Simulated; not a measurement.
# Collinear magnetic orders of GdCBr, part 2 of 2

Wanted: the moments of GdCBr and the energy of each order that was tried.

Plane-wave spin-polarised DFT; first run at PBEsol with U = 6 eV on Gd f; each input names its own settings.

So far, largest site moment (μB): step 2 (start 1: ferro ++) 6.91; step 3 (start 2: antiferro +−) 6.90; step 4 (order 3, typed as antiferro q=(1/2,1/2,0) +−+−) 6.92.

In doubt: couplings from runs with rigid moments are approximate, which bears on exchange couplings and what follows from them.

## Step 5: Order 4, typed as antiferro q=(1/2,1/2,0) +−−+

Level of this step: PBEsol with U = 6 eV on Gd f; plane-wave spin-polarised DFT, collinear, default PAW files, self-consistent single point.

The density is converged from the given moments; the state reached depends on that start.

The cell is doubled to 12 atoms to hold this order.

The input, input.yaml:

```yaml
crystal:
  lattice:
    - [7.0667450798, -3.85047799, 0.0]
    - [7.0667450798, 0.0, 0.0]
    - [-1.7929164758, 0.0, 10.1504166583]
  atoms:
    - { symbol: Gd, position: [0.0, 0.40986294, 0.14524752], spin: 7.0 }
    - { symbol: Gd, position: [0.5, 0.40986294, 0.14524752], spin: -7.0 }
    - { symbol: Gd, position: [0.0, 0.59013706, 0.85475248], spin: -7.0 }
    - { symbol: Gd, position: [0.5, 0.59013706, 0.85475248], spin: 7.0 }
    - { symbol: C, position: [0.0, 0.08769033, 0.0360961] }
    - { symbol: C, position: [0.5, 0.08769033, 0.0360961] }
    - { symbol: C, position: [0.0, 0.91230968, 0.9639039] }
    - { symbol: C, position: [0.5, 0.91230968, 0.9639039] }
    - { symbol: Br, position: [0.0, 0.79970188, 0.33109909] }
    - { symbol: Br, position: [0.5, 0.79970188, 0.33109909] }
    - { symbol: Br, position: [0.0, 0.20029812, 0.66890091] }
    - { symbol: Br, position: [0.5, 0.20029812, 0.66890091] }
magnetization:
  spin_polarized: true
kpoints:
  mp_grid: { grid: [4, 8, 4] }
hamiltonian:
  xc: pbesol
  hubbard:
    sites: [{ species: Gd, l: f, u_eff: 6.0 }]
    projectors: ortho-atomic
scf:
  occupations: { method: fermi_dirac, width: 0.1 }
  lower_state_search: "off"
checkpoint:
  write: ground.run
  compress: false
  write_wavefunctions: false
  write_every: 100000
```

The run is started by

```console
dft run input.yaml --threads 4 --pin off --max-ram 8192MiB --backend cpu --events-out ev --progress --plain --runs-dir out
```

Numbers of over 12 decimals in the logs are rounded to 6 here.

What it wrote:

```text
[...]
Crystal: 12 atoms, lattice volume = 276.196 Å³
Basis set: ecut = 420 eV, 5411 PW (Γ)
Bands: 87, of which v1, the nominal top of the filled ones, is band 58 counted from 1 (57 counted from 0)
Symmetry: 4 space group operations
[...]
k-points: 46 of 128
[...]
Starting moments: Σ|m| = 28 μB on 4 of 12 sites
[...]
Free energy (F): -48856.776522 eV
[...]
Internal energy: -48856.661951 eV  (E = F + TS)
E sigma→0 (E₀):  -48856.719236 eV
Entropy (-TS):   -0.114571 eV (-9.548 meV/atom)
Fermi energy:    8.704499 eV
[...]
Occupation matrices written to <dir>
[key lines of the parts left out:]
SCF converged after 18 iterations
Magnetization: 0.0000 μB (58.0000 up, 58.0000 down)
```

Wall time 39 s (4 threads of Arm Neoverse V2, shared host); peak memory 2.2 GiB; 2.6 min of CPU time.

The run ends antiferromagnetic, with moments up to 6.91 μB, 0.831 meV an atom below the first run in free energy.

## Step 6: Run 5 (antiferro q=(0,1/2,0) +−−+)

The cell is doubled to 12 atoms to hold this order.

This run holds the same structure in another cell (a 8.048 → 4.024 Å, b 7.067 → 8.048 Å, α 100.0 → 98.8°, γ 28.6 → 57.2°).

input.yaml, the sections that differ from step 5:

```yaml
crystal:
  lattice:
    - [3.5333725399, -1.925238995, 0.0]
    - [7.0667450798, 3.85047799, 0.0]
    - [-1.7929164758, 0.0, 10.1504166583]
  atoms:
    - { symbol: Gd, position: [0.40986294, 0.20493147, 0.14524752], spin: 7.0 }
    - { symbol: Gd, position: [0.40986294, 0.70493147, 0.14524752], spin: -7.0 }
    - { symbol: Gd, position: [0.59013706, 0.29506853, 0.85475248], spin: -7.0 }
    - { symbol: Gd, position: [0.59013706, 0.79506853, 0.85475248], spin: 7.0 }
    - { symbol: C, position: [0.08769033, 0.043845165, 0.0360961] }
    - { symbol: C, position: [0.08769033, 0.543845165, 0.0360961] }
    - { symbol: C, position: [0.91230968, 0.45615484, 0.9639039] }
    - { symbol: C, position: [0.91230968, 0.95615484, 0.9639039] }
    - { symbol: Br, position: [0.79970188, 0.39985094, 0.33109909] }
    - { symbol: Br, position: [0.79970188, 0.89985094, 0.33109909] }
    - { symbol: Br, position: [0.20029812, 0.10014906, 0.66890091] }
    - { symbol: Br, position: [0.20029812, 0.60014906, 0.66890091] }
kpoints:
  mp_grid: { grid: [8, 4, 4] }
# magnetization, hamiltonian, scf, checkpoint: as in step 5
```

What it wrote:

```text
[...]
Crystal: 12 atoms, lattice volume = 276.196 Å³
Basis set: ecut = 420 eV, 5405 PW (Γ)
Bands: 87, of which v1, the nominal top of the filled ones, is band 58 counted from 1 (57 counted from 0)
Symmetry: 2 space group operations
[...]
k-points: 68 of 128
[...]
Starting moments: Σ|m| = 28 μB on 4 of 12 sites
[...]
Free energy (F): -48856.742627 eV
[...]
Internal energy: -48856.628283 eV  (E = F + TS)
E sigma→0 (E₀):  -48856.685455 eV
Entropy (-TS):   -0.114344 eV (-9.529 meV/atom)
Fermi energy:    8.705379 eV
[...]
Occupation matrices written to <dir>
[key lines of the parts left out:]
SCF converged after 18 iterations
Magnetization: 0.0000 μB (58.0000 up, 58.0000 down)
```

It took 56 s on 4 threads; peak memory 2.8 GiB; 3.7 min of CPU time.

The run ends antiferromagnetic, with moments up to 6.90 μB, 1.99 meV an atom above the first run in free energy.

## Step 7: Ranking

Lowest of the starts tried; no proof of the ground state. Ranking, by row:

```tsv
typed order	final state	order kept	energy over the lowest (meV an atom)	energy (meV a magnetic atom)	largest moment (μB)	net moment (μB a cell)	atoms
antiferro q=(1/2,1/2,0) +-+-	antiferromagnetic	yes	0	0	6.916	0	12
antiferro q=(1/2,1/2,0) +--+	antiferromagnetic	yes	1.705	5.114	6.908	0	12
ferro ++	ferromagnetic	yes	2.536	7.607	6.908	14.27	6
antiferro +-	antiferromagnetic	yes	2.885	8.655	6.905	0	6
antiferro q=(0,1/2,0) +--+	antiferromagnetic	yes	4.529	13.59	6.897	0	12
```

## Step 8: Against a Heisenberg model

Couplings from a run on the lowest state (rigid moments), the nearest shells, then any above a tenth of the largest J:

```tsv
pair	distance (Å)	mean J (meV)	range within the shell (meV)
Gd–Gd	3.45	2.23	0
Gd–Gd	3.85	0.991	0
Gd–Gd	3.93	-0.691	0
Gd–Gd	4.02	-0.564	0
Gd–Gd	5.17	-0.0449	0
Gd–Gd	6.04	-0.849	0
Gd–Gd	6.39	0.0631	0
Gd–Gd	6.71	0.00747	0
```

With E = −Σ J e·e over ordered pairs, summed pair by pair out to 11.62 Å, the orders cost (meV a magnetic atom):

```tsv
typed order	self-consistent	from the couplings
antiferro q=(1/2,1/2,0) +-+-	0.0	0.0
antiferro q=(1/2,1/2,0) +--+	5.1	5.1
ferro ++	7.6	7.3
antiferro +-	8.7	7.7
antiferro q=(0,1/2,0) +--+	13.6	12.3
```

## Step 9: What came out

```
lowest state found                : antiferromagnetic (typed antiferro q=(1/2,1/2,0) +−+−)
largest site moment in that state : 6.92 μB
net moment a cell in that state   : 0 μB
next state                        : antiferromagnetic, 5.11 meV a magnetic atom higher
```

What this shows: Of the runs that finished, the antiferromagnetic state from the start «antiferro q=(1/2,1/2,0) +−+−» lies lowest, with moments up to 6.92 μB, 5.1 meV a magnetic atom below the next, another antiferromagnetic state. The moments on Gd change by no more than 1 % between the orders, so they keep their size. The couplings rank the orders as the self-consistent runs do; the largest miss is 1.29 meV, on an order at 13.6 meV.

What this leaves open: Only free energies at a smearing of 0.1 eV are compared; with states at the Fermi level the differences shift at zero width. Only 5 distinct end states were reached, which is no proof of the ground state: further patterns and wavevectors are not in the ranking. The cell is a computed entry of a database, at its computed volume; whether it is the phase that this substance takes at low temperature was not checked, so the results belong to this structure alone. The program's own search for lower states was off in the run that this rests on. The 4f shell is half filled, so it carries no orbital moment to first order.

[Logs and program files are shortened in this print: banners, set-up blocks, solver, clock and traceback lines can be left out without a mark of their own.]

[Logs are printed without paths, hosts, clocks, repeated set-up lines and the standing remarks that a program may print on its own settings, such as how far it seeks lower states.]

[Hosts, paths, dates, database ids (printed as entryN), source tags and the programs' standing remarks are cut or masked in the printed files.]

[Where a cell is said to come from a database of computed structures, the database is the Materials Project.]
